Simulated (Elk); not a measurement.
# Optical spectrum of CdF2, level by level

Settings are changed, step by step, from a base run on CdF2.

Program: Elk 11.2.3 (patched build). Level of theory: DFT, LDA, all-electron APW+lo, Dirac cores, scalar-relativistic bands, independent-particle optical response without local fields. Results are calculated unless marked as measured.

## 1. The structure

The structure is cubic, space group Fm-3m (No. 225). The conventional cell has a = 5.388 Å, b = 5.388 Å, c = 5.388 Å, α = 90.00°, β = 90.00°, γ = 90.00°. Cd has 8 F at 2.33 Å nearest. Nearest to F lie 4 Cd at 2.33 Å. Farther neighbours and most contacts between anions are not listed.

As a file:

```cif
data_structure
_symmetry_space_group_name_H-M 'P 1'
_symmetry_Int_Tables_number 1
_cell_length_a 3.8099
_cell_length_b 3.8099
_cell_length_c 3.8099
_cell_angle_alpha 60.000
_cell_angle_beta 60.000
_cell_angle_gamma 60.000
_cell_volume 39.10
loop_
_atom_site_label
_atom_site_type_symbol
_atom_site_fract_x
_atom_site_fract_y
_atom_site_fract_z
_atom_site_occupancy
Cd1 Cd 0.00000 0.00000 0.00000 1
F2 F 0.75000 0.75000 0.75000 1
F3 F 0.25000 0.25000 0.25000 1
```

## 2. Ground state

First the ground state: is it a metal or has it a gap?

This step: DFT, LDA, all-electron APW+lo, Dirac cores, scalar-relativistic bands, ground state (Elk 11.2.3 (patched build)).

File elk.in:

```
tasks
  0
  120

xctype
  3

nempty
  9

lorbcnd
  .true.

rgkmax
  7.0

swidth
  0.0018375

maxscl
  100

epsengy
  1e-05

sppath
  './'

avec
  0.000000000000 5.090922179742 5.090922179742
  5.090922179742 0.000000000000 5.090922179742
  5.090922179742 5.090922179742 0.000000000000

atoms
  2
  'Cd.in'
  1
  0.000000000000 0.000000000000 0.000000000000   0.000 0.000 0.000
  'F.in'
  2
  0.750000000000 0.750000000000 0.750000000000   0.000 0.000 0.000
  0.250000000000 0.250000000000 0.250000000000   0.000 0.000 0.000

ngridk
  8 8 8
```

On the command line:

```console
> OMP_NUM_THREADS=4 elk
```

Numbers of over 12 decimals in the logs are rounded to 6 here.

The program printed:

```text
┌─────────────────────────┐
│ Elk code version 11.2.3 │
└─────────────────────────┘

All units are atomic (Hartree, Bohr, etc.)

┌─────────────────────────────────────────────────┐
│ Ground-state run starting from atomic densities │
└─────────────────────────────────────────────────┘

Lattice vectors :
   0.000000000       5.090922180       5.090922180
   5.090922180       0.000000000       5.090922180
   5.090922180       5.090922180       0.000000000

Reciprocal lattice vectors :
 -0.6170969704      0.6170969704      0.6170969704
[...]
muffin-tins (core leakage)
  species : 1 (Cd)
[...]
species : 2 (F)
   atom 1                    :    8.821712863     ( -0.4662047263E-05)
   atom 2                    :    8.821712863     ( -0.4662047263E-05)
 total in muffin-tins        :    63.84090398
 total calculated charge     :    65.99932731
 total charge                :    66.00000000
 error                       :   0.6726898113E-03

┌──────────────────────────────┐
│ Self-consistent loop stopped │
└──────────────────────────────┘

Warning : core states of species 1 leak from the muffin-tin :   0.5111434001E-03

Wrote STATE.OUT
[key lines of the parts left out:]
total energy                :     -5789.7881866833
```

It took 7.8 s on 4 threads of Arm Neoverse V1, shared host; peak memory 0.09 GiB.

Numbers from this step:

```
total energy           : -5790 Ha
Fermi energy           : 0.8564 eV
DOS at the Fermi level : 2.00e-9 states/eV/cell
gap on the k-mesh      : 2.799 eV
direct gap on the mesh : 3.273 eV
```

There is a gap, 2.80 eV on this mesh (points off the mesh can give less), so no carriers' term is needed.

## 3. Independent particles

The spectrum is a sum over vertical transitions between filled and empty bands at the fixed density, so many empty bands are needed.

This step: DFT, LDA, all-electron APW+lo, Dirac cores, scalar-relativistic bands, independent-particle optical response without local fields (Elk 11.2.3 (patched build)).

elk.in, as its differences from that of step 2:

```diff
@@ -1,4 +1,6 @@
 tasks
-  0
-  120
+  121
+
+optcomp
+  1 1
 
@@ -17,9 +19,7 @@
 swidth
-  0.0018375
+  0.0055124
 
-maxscl
-  100
-
-epsengy
-  1e-05
+wplot
+  400 100 0
+  0.0 0.58799
```

On the command line:

```console
> OMP_NUM_THREADS=4 elk
```

The program printed:

```text
┌─────────────────────────────────┐
│ Elk code version 11.2.3 started │
└─────────────────────────────────┘

┌────────────────────┐
│ Current task : 121 │
└────────────────────┘
Info(checkmt): changed muffin-tin radius of species 1 (Cd) from   2.6000 to   2.4637
Info(checkmt): changed muffin-tin radius of species 2 (F) from   2.0000 to   1.8952

Info(dielectric):
 dielectric tensor written to EPSILON_ij.OUT
 optical conductivity written to SIGMA_ij.OUT
 for components
  i = 1, j = 1

┌──────────────────┐
│ Elk code stopped │
└──────────────────┘
```

Elapsed: 1 s, on 4 threads; peak memory 0.04 GiB; 3.8 s of CPU time.

Read-outs, printed or worked out from the files:

```
electronic dielectric constant ε∞, mean over x, y and z (by symmetry where fewer were run) : 2.902
```

The Im ε, E ∥ x has structure finer than the step of the table below, so its rows give means over 0.5 eV, whole bins alone (the curve runs from 0 to 16.0 eV). Peaks (eV: height): 4.92: 1.41, 6.12: 1.67, 6.96: 1.75, 9.76: 2.67, 12.16: 2.45, 13.44: 2.79.

Sum at mesh points, not converged in k; values under the direct gap are tails of Lorentzian lines. Table of Im ε, E ∥ x by photon energy; means over each step:

| photon energy (eV) | Im ε, E ∥ x |
| --- | --- |
| 0.5 | 0.00416 |
| 1.0 | 0.00873 |
| 1.5 | 0.0143 |
| 2.0 | 0.0220 |
| 2.5 | 0.0345 |
| 3.0 | 0.0615 |
| 3.5 | 0.202 |
| 4.0 | 0.611 |
| 4.5 | 0.989 |
| 5.0 | 1.32 |
| 5.5 | 1.09 |
| 6.0 | 1.50 |
| 6.5 | 1.23 |
| 7.0 | 1.51 |
| 7.5 | 1.20 |
| 8.0 | 1.15 |
| 8.5 | 1.27 |
| 9.0 | 1.38 |
| 9.5 | 2.09 |
| 10.0 | 2.57 |
| 10.5 | 1.86 |
| 11.0 | 1.18 |
| 11.5 | 1.49 |
| 12.0 | 2.31 |
| 12.5 | 1.68 |
| 13.0 | 2.42 |
| 13.5 | 2.66 |
| 14.0 | 2.41 |
| 14.5 | 2.05 |
| 15.0 | 1.50 |
| 15.5 | 1.10 |

## 4. RPA with local fields

Local fields let the induced charge screen the field inside the cell, which as a rule lowers ε, most along directions where the density is uneven.

This step: DFT, LDA, all-electron APW+lo, Dirac cores, scalar-relativistic bands, RPA, optical limit (Elk 11.2.3 (patched build)).

elk.in, as its differences from that of step 3:

```diff
@@ -1,3 +1,9 @@
 tasks
-  121
+  320
+
+fxctype
+  1
+
+gmaxrf
+  2.0
```

On the command line:

```console
> OMP_NUM_THREADS=4 elk
```

The program printed:

```text
┌─────────────────────────────────┐
│ Elk code version 11.2.3 started │
└─────────────────────────────────┘

┌────────────────────┐
│ Current task : 320 │
└────────────────────┘
Info(checkmt): changed muffin-tin radius of species 1 (Cd) from   2.6000 to   2.4637
Info(checkmt): changed muffin-tin radius of species 2 (F) from   2.0000 to   1.8952

Info(tddftlr):
 Dielectric tensor written to EPSILON_TDDFT_ij.OUT
 Inverse written to EPSINV_TDDFT_ij.OUT
 Macroscopic part written to EPSM_TDDFT_ij.OUT
 for components
  i = 1, j = 1

 Faraday angle parameters Δδ and Δβ written to FARADAY.OUT
 MOKE Kerr angle written to KERR_TDDFT.OUT
 Magnetic linear dichroism (MLD) spectrum written to MLD.OUT

 Note that the q-vector is zero and therefore the head of the
 tensor is a 3 × 3 matrix and the wings are 3 × ngrf matrices

┌──────────────────┐
│ Elk code stopped │
└──────────────────┘
```

Run time: 79 s. Hardware: 4 threads; peak memory 0.07 GiB.

Read-outs, printed or worked out from the files:

```
electronic dielectric constant ε∞, mean over x, y and z (by symmetry where fewer were run) : 2.825
```

The runs together. Im ε against photon energy; read off at these points:

| photon energy (eV) | base run | RPA with local fields |
| --- | --- | --- |
| 0.00 | 0 | - |
| 0.50 | 0.00414 | 0.00412 |
| 1.00 | 0.00869 | 0.00866 |
| 1.50 | 0.0142 | 0.0142 |
| 2.00 | 0.0218 | 0.0218 |
| 2.50 | 0.0340 | 0.0340 |
| 3.00 | 0.0593 | 0.0593 |
| 3.50 | 0.163 | 0.163 |
| 4.00 | 0.722 | 0.726 |
| 4.50 | 1.16 | 1.16 |
| 5.00 | 1.33 | 1.34 |
| 5.50 | 1.02 | 1.04 |
| 6.00 | 1.51 | 1.52 |
| 6.50 | 1.12 | 1.14 |
| 7.00 | 1.72 | 1.75 |
| 7.50 | 1.11 | 1.12 |
| 8.00 | 1.04 | 1.04 |
| 8.50 | 1.21 | 1.20 |
| 9.00 | 1.31 | 1.35 |
| 9.50 | 2.13 | 2.20 |
| 9.76 | 2.67 | 2.70 |
| 10.00 | 2.47 | 2.46 |
| 10.50 | 1.84 | 1.86 |
| 11.00 | 1.16 | 1.15 |
| 11.50 | 1.30 | 1.24 |
| 12.00 | 2.32 | 2.18 |
| 12.16 | 2.45 | 2.35 |
| 12.50 | 1.41 | 1.25 |
| 13.00 | 2.50 | 2.11 |
| 13.44 | 2.79 | 2.46 |
| 13.50 | 2.73 | 2.41 |
| 14.00 | 2.48 | 2.21 |
| 14.50 | 2.28 | 1.99 |
| 15.00 | 1.48 | 1.35 |
| 15.50 | 1.07 | 0.977 |

ε∞ goes from 2.90 to 2.82, at 9.9 times the base run's time with the bands' step included (this step alone took 79 s, against 1 s).

The most distinct maxima of the Im ε (base run) lie at 6.12, 6.96, 9.76, 12.16 and 13.44 eV, the highest at 13.4 eV. 

## 5. Bootstrap kernel

The bootstrap kernel takes its long-range strength from the dielectric function itself, with no typed parameter.

This step: DFT, LDA, all-electron APW+lo, Dirac cores, scalar-relativistic bands, linear-response TDDFT with the bootstrap kernel, optical limit (Elk 11.2.3 (patched build)).

elk.in, as its differences from that of step 4:

```diff
@@ -4,3 +4,3 @@
 fxctype
-  1
+  210
```

On the command line:

```console
> OMP_NUM_THREADS=4 elk
```

The program printed:

```text
┌─────────────────────────────────┐
│ Elk code version 11.2.3 started │
└─────────────────────────────────┘

┌────────────────────┐
│ Current task : 320 │
└────────────────────┘
Info(checkmt): changed muffin-tin radius of species 1 (Cd) from   2.6000 to   2.4637
Info(checkmt): changed muffin-tin radius of species 2 (F) from   2.0000 to   1.8952
Info(tddftlr): done 10 bootstrap iterations
 head of matrix v⁻¹⸍² f_xc v⁻¹⸍² :   0.2714209621
  multiplied by -4π gives α :   -3.410776403

Info(tddftlr):
 Dielectric tensor written to EPSILON_TDDFT_ij.OUT
 Inverse written to EPSINV_TDDFT_ij.OUT
 Macroscopic part written to EPSM_TDDFT_ij.OUT
 for components
  i = 1, j = 1

 Faraday angle parameters Δδ and Δβ written to FARADAY.OUT
 MOKE Kerr angle written to KERR_TDDFT.OUT
 Magnetic linear dichroism (MLD) spectrum written to MLD.OUT

 Note that the q-vector is zero and therefore the head of the
 tensor is a 3 × 3 matrix and the wings are 3 × ngrf matrices

┌──────────────────┐
│ Elk code stopped │
└──────────────────┘
```

It took 79 s on 4 threads; peak memory 0.07 GiB.

Numbers from this step:

| Property | Result |
| --- | --- |
| electronic dielectric constant ε∞, mean over x, y and z (by symmetry where fewer were run) | 3.481 |

The Im ε has structure finer than the step of the table below, so its rows give means over 0.5 eV, whole bins alone (the curve runs from 0.0400 to 16.0 eV). Peaks (eV: height): RPA with local fields 4.92: 1.42, 6.12: 1.69, 6.96: 1.78, 9.76: 2.70, 12.16: 2.35, 13.44: 2.46; bootstrap kernel 4.52: 3.07, 6.04: 2.88, 6.92: 2.81, 8.76: 2.55, 9.68: 3.64, 11.76: 2.71, 13.40: 2.51.

The runs together. Table of Im ε by photon energy; means over each step:

| photon energy (eV) | RPA with local fields | bootstrap kernel |
| --- | --- | --- |
| 0.5 | 0.00414 | 0.00767 |
| 1.0 | 0.00870 | 0.0163 |
| 1.5 | 0.0143 | 0.0271 |
| 2.0 | 0.0220 | 0.0428 |
| 2.5 | 0.0345 | 0.0698 |
| 3.0 | 0.0616 | 0.134 |
| 3.5 | 0.202 | 0.515 |
| 4.0 | 0.614 | 1.47 |
| 4.5 | 0.993 | 2.44 |
| 5.0 | 1.34 | 2.59 |
| 5.5 | 1.11 | 2.00 |
| 6.0 | 1.52 | 2.71 |
| 6.5 | 1.25 | 1.92 |
| 7.0 | 1.53 | 2.35 |
| 7.5 | 1.22 | 1.82 |
| 8.0 | 1.15 | 1.73 |
| 8.5 | 1.26 | 2.11 |
| 9.0 | 1.42 | 2.29 |
| 9.5 | 2.14 | 3.40 |
| 10.0 | 2.59 | 2.89 |
| 10.5 | 1.89 | 1.77 |
| 11.0 | 1.16 | 1.35 |
| 11.5 | 1.41 | 1.95 |
| 12.0 | 2.18 | 2.50 |
| 12.5 | 1.50 | 1.71 |
| 13.0 | 2.06 | 2.43 |
| 13.5 | 2.34 | 2.32 |
| 14.0 | 2.13 | 1.83 |
| 14.5 | 1.80 | 1.52 |
| 15.0 | 1.34 | 1.11 |
| 15.5 | 0.990 | 0.864 |

Against “RPA with local fields”: ε∞ goes from 2.82 to 3.48, at about the same cost with the bands' step included (this step alone took 79 s, against 79 s).

## 6. Ground state with PBE

The potential changes, so the ground state is converged anew from the last density.

This step: DFT, PBE, all-electron APW+lo, Dirac cores, scalar-relativistic bands, ground state (Elk 11.2.3 (patched build)).

elk.in, as its differences from that of step 5:

```diff
@@ -1,15 +1,7 @@
 tasks
-  320
-
-fxctype
-  210
-
-gmaxrf
-  2.0
-
-optcomp
-  1 1
+  1
+  120
 
 xctype
-  3
+  20
 
@@ -25,7 +17,9 @@
 swidth
-  0.0055124
+  0.0018375
 
-wplot
-  400 100 0
-  0.0 0.58799
+maxscl
+  100
+
+epsengy
+  1e-05
```

On the command line:

```console
> OMP_NUM_THREADS=4 elk
```

The program printed:

```text
083208595
 correlation                 :     -3.197253
 electron entropic           :    -0.42980889940818E-11
 total energy                :     -5794.3429212978

Density of states at Fermi energy :   0.5442001222E-07
 (states/Hartree/unit cell)

Estimated indirect band gap :   0.1030260216
 from k-point 29 to k-point 1
Estimated direct band gap   :   0.1204639379
 at k-point 1

Charges :
 core                        :    34.00000000
 valence                     :    32.00000000
 interstitial                :    2.158084333
[...]
muffin-tins (core leakage)
  species : 1 (Cd)
[...]
species : 2 (F)
   atom 1                    :    8.855589112     ( -0.2910736669E-06)
   atom 2                    :    8.855589112     ( -0.2910736669E-06)
 total in muffin-tins        :    63.89990837
 total calculated charge     :    65.99931054
 total charge                :    66.00000000
 error                       :   0.6894627423E-03

┌──────────────────────────────┐
│ Self-consistent loop stopped │
└──────────────────────────────┘

Warning : core states of species 1 leak from the muffin-tin :   0.5039082150E-03

Wrote STATE.OUT
[key lines of the parts left out:]
total energy                :     -5795.8765090871
```

Run time: 9.2 s. Hardware: 4 threads; peak memory 0.09 GiB.

Numbers from this step:

| Quantity | Value |
| --- | --- |
| total energy | -5796 Ha |
| Fermi energy | 1.242 eV |
| gap on the k-mesh | 3.104 eV |
| direct gap on the mesh | 3.596 eV |

With PBE the gap on the mesh is 3.10 eV, against 2.80 eV in the first ground state.

## 7. Functional PBE

Another local or semilocal functional on the same cell shows how much of the result is the choice of functional.

This step: DFT, PBE, all-electron APW+lo, Dirac cores, scalar-relativistic bands, independent-particle optical response without local fields (Elk 11.2.3 (patched build)).

elk.in, as its differences from that of step 6:

```diff
@@ -1,4 +1,6 @@
 tasks
-  1
-  120
+  121
+
+optcomp
+  1 1
 
@@ -17,9 +19,7 @@
 swidth
-  0.0018375
+  0.0055124
 
-maxscl
-  100
-
-epsengy
-  1e-05
+wplot
+  400 100 0
+  0.0 0.58799
```

On the command line:

```console
> OMP_NUM_THREADS=4 elk
```

The program printed:

```text
┌─────────────────────────────────┐
│ Elk code version 11.2.3 started │
└─────────────────────────────────┘

Info(readinput): the functional depends on the density's gradient
 muffin-tin radial points multiplied by    2.00000
 (not where nrmtscf is given)

┌────────────────────┐
│ Current task : 121 │
└────────────────────┘
Info(checkmt): changed muffin-tin radius of species 1 (Cd) from   2.6000 to   2.4637
Info(checkmt): changed muffin-tin radius of species 2 (F) from   2.0000 to   1.8952

Info(dielectric):
 dielectric tensor written to EPSILON_ij.OUT
 optical conductivity written to SIGMA_ij.OUT
 for components
  i = 1, j = 1

┌──────────────────┐
│ Elk code stopped │
└──────────────────┘
```

Run time: 1.1 s. Hardware: 4 threads; peak memory 0.04 GiB; 4.2 s of CPU time.

Numbers from this step:

| Item | Value |
| --- | --- |
| electronic dielectric constant ε∞, mean over x, y and z (by symmetry where fewer were run) | 2.764 |

The Im ε has structure finer than the step of the table below, so its rows give means over 0.5 eV, whole bins alone (the curve runs from 0 to 16.0 eV). Peaks (eV: height): base run 4.92: 1.41, 6.12: 1.67, 6.96: 1.75, 9.76: 2.67, 12.16: 2.45, 13.44: 2.79; functional PBE 6.32: 1.56, 7.20: 1.68, 8.04: 1.38, 9.04: 1.48, 10.44: 2.58, 12.48: 2.37, 13.84: 2.60.

The runs together. Im ε against photon energy; means over each step:

| photon energy (eV) | base run | functional PBE |
| --- | --- | --- |
| 0.5 | 0.00416 | 0.00340 |
| 1.0 | 0.00873 | 0.00710 |
| 1.5 | 0.0143 | 0.0115 |
| 2.0 | 0.0220 | 0.0172 |
| 2.5 | 0.0345 | 0.0257 |
| 3.0 | 0.0615 | 0.0411 |
| 3.5 | 0.202 | 0.0834 |
| 4.0 | 0.611 | 0.397 |
| 4.5 | 0.989 | 0.623 |
| 5.0 | 1.32 | 1.17 |
| 5.5 | 1.09 | 1.19 |
| 6.0 | 1.50 | 1.11 |
| 6.5 | 1.23 | 1.40 |
| 7.0 | 1.51 | 1.25 |
| 7.5 | 1.20 | 1.25 |
| 8.0 | 1.15 | 1.21 |
| 8.5 | 1.27 | 1.09 |
| 9.0 | 1.38 | 1.32 |
| 9.5 | 2.09 | 1.35 |
| 10.0 | 2.57 | 2.09 |
| 10.5 | 1.86 | 2.39 |
| 11.0 | 1.18 | 1.43 |
| 11.5 | 1.49 | 1.16 |
| 12.0 | 2.31 | 1.62 |
| 12.5 | 1.68 | 2.08 |
| 13.0 | 2.42 | 1.69 |
| 13.5 | 2.66 | 2.29 |
| 14.0 | 2.41 | 2.53 |
| 14.5 | 2.05 | 2.16 |
| 15.0 | 1.50 | 1.92 |
| 15.5 | 1.10 | 1.32 |

ε∞ goes from 2.90 to 2.76, at about the same cost with the bands' step included (this step alone took 1.1 s, against 1 s).

## 8. Ground state with TB-mBJ

This step: DFT, mBJ, all-electron APW+lo, Dirac cores, scalar-relativistic bands, ground state (Elk 11.2.3 (patched build)).

elk.in, as its differences from that of step 7:

```diff
@@ -1,9 +1,10 @@
 tasks
-  121
-
-optcomp
-  1 1
+  1
+  120
 
 xctype
-  20
+  100 208 12
+
+metagga
+  .true.
 
@@ -19,7 +20,9 @@
 swidth
-  0.0055124
+  0.0018375
 
-wplot
-  400 100 0
-  0.0 0.58799
+maxscl
+  100
+
+epsengy
+  1e-05
```

On the command line:

```console
> OMP_NUM_THREADS=4 elk
```

The program printed:

```text
 energy                :     -5618.3118714729

Density of states at Fermi energy :   0.5442107221E-07
 (states/Hartree/unit cell)

Estimated indirect band gap :   0.1151530525
 from k-point 29 to k-point 1
Estimated direct band gap   :   0.1332403915
 at k-point 1

Charges :
 core                        :    34.00000000
 valence                     :    32.00000000
 interstitial                :    2.095344074
 muffin-tins (core leakage)
  species : 1 (Cd)
   atom 1                    :    46.18774052     (  0.5033460492E-03)
[...]
muffin-tins (core leakage)
  species : 1 (Cd)
[...]
species : 2 (F)
   atom 1                    :    9.124659821     ( -0.3496797207E-07)
   atom 2                    :    9.124659821     ( -0.3496797207E-07)
 total in muffin-tins        :    64.34984038
 total calculated charge     :    65.99929587
 total charge                :    66.00000000
 error                       :   0.7041310722E-03

Tran-Blaha '09 constant c :    1.531282765

┌──────────────────────────────┐
│ Self-consistent loop stopped │
└──────────────────────────────┘

Warning : core states of species 1 leak from the muffin-tin :   0.4206155171E-03

Wrote STATE.OUT
[key lines of the parts left out:]
total energy                :     -5619.1555466714
```

Wall time 59 s (4 threads); peak memory 0.22 GiB; 2.9 min of CPU time.

Read-outs, printed or worked out from the files:

- Fermi energy: 3.096 eV
- gap on the k-mesh: 6.903 eV
- direct gap on the mesh: 7.378 eV

With TB-mBJ the gap on the mesh is 6.90 eV, against 2.80 eV in the first ground state.

[end of part 1 of 2]

[Machine, clock and banner lines and Python warnings are left out of the logs.]

[Logs are printed without paths, hosts, clocks, repeated set-up lines and the standing remarks that a program may print on its own settings, such as how far it seeks lower states.]

[Hosts, paths, dates, database ids (printed as entryN), source tags and the programs' standing remarks are cut or masked in the printed files.]
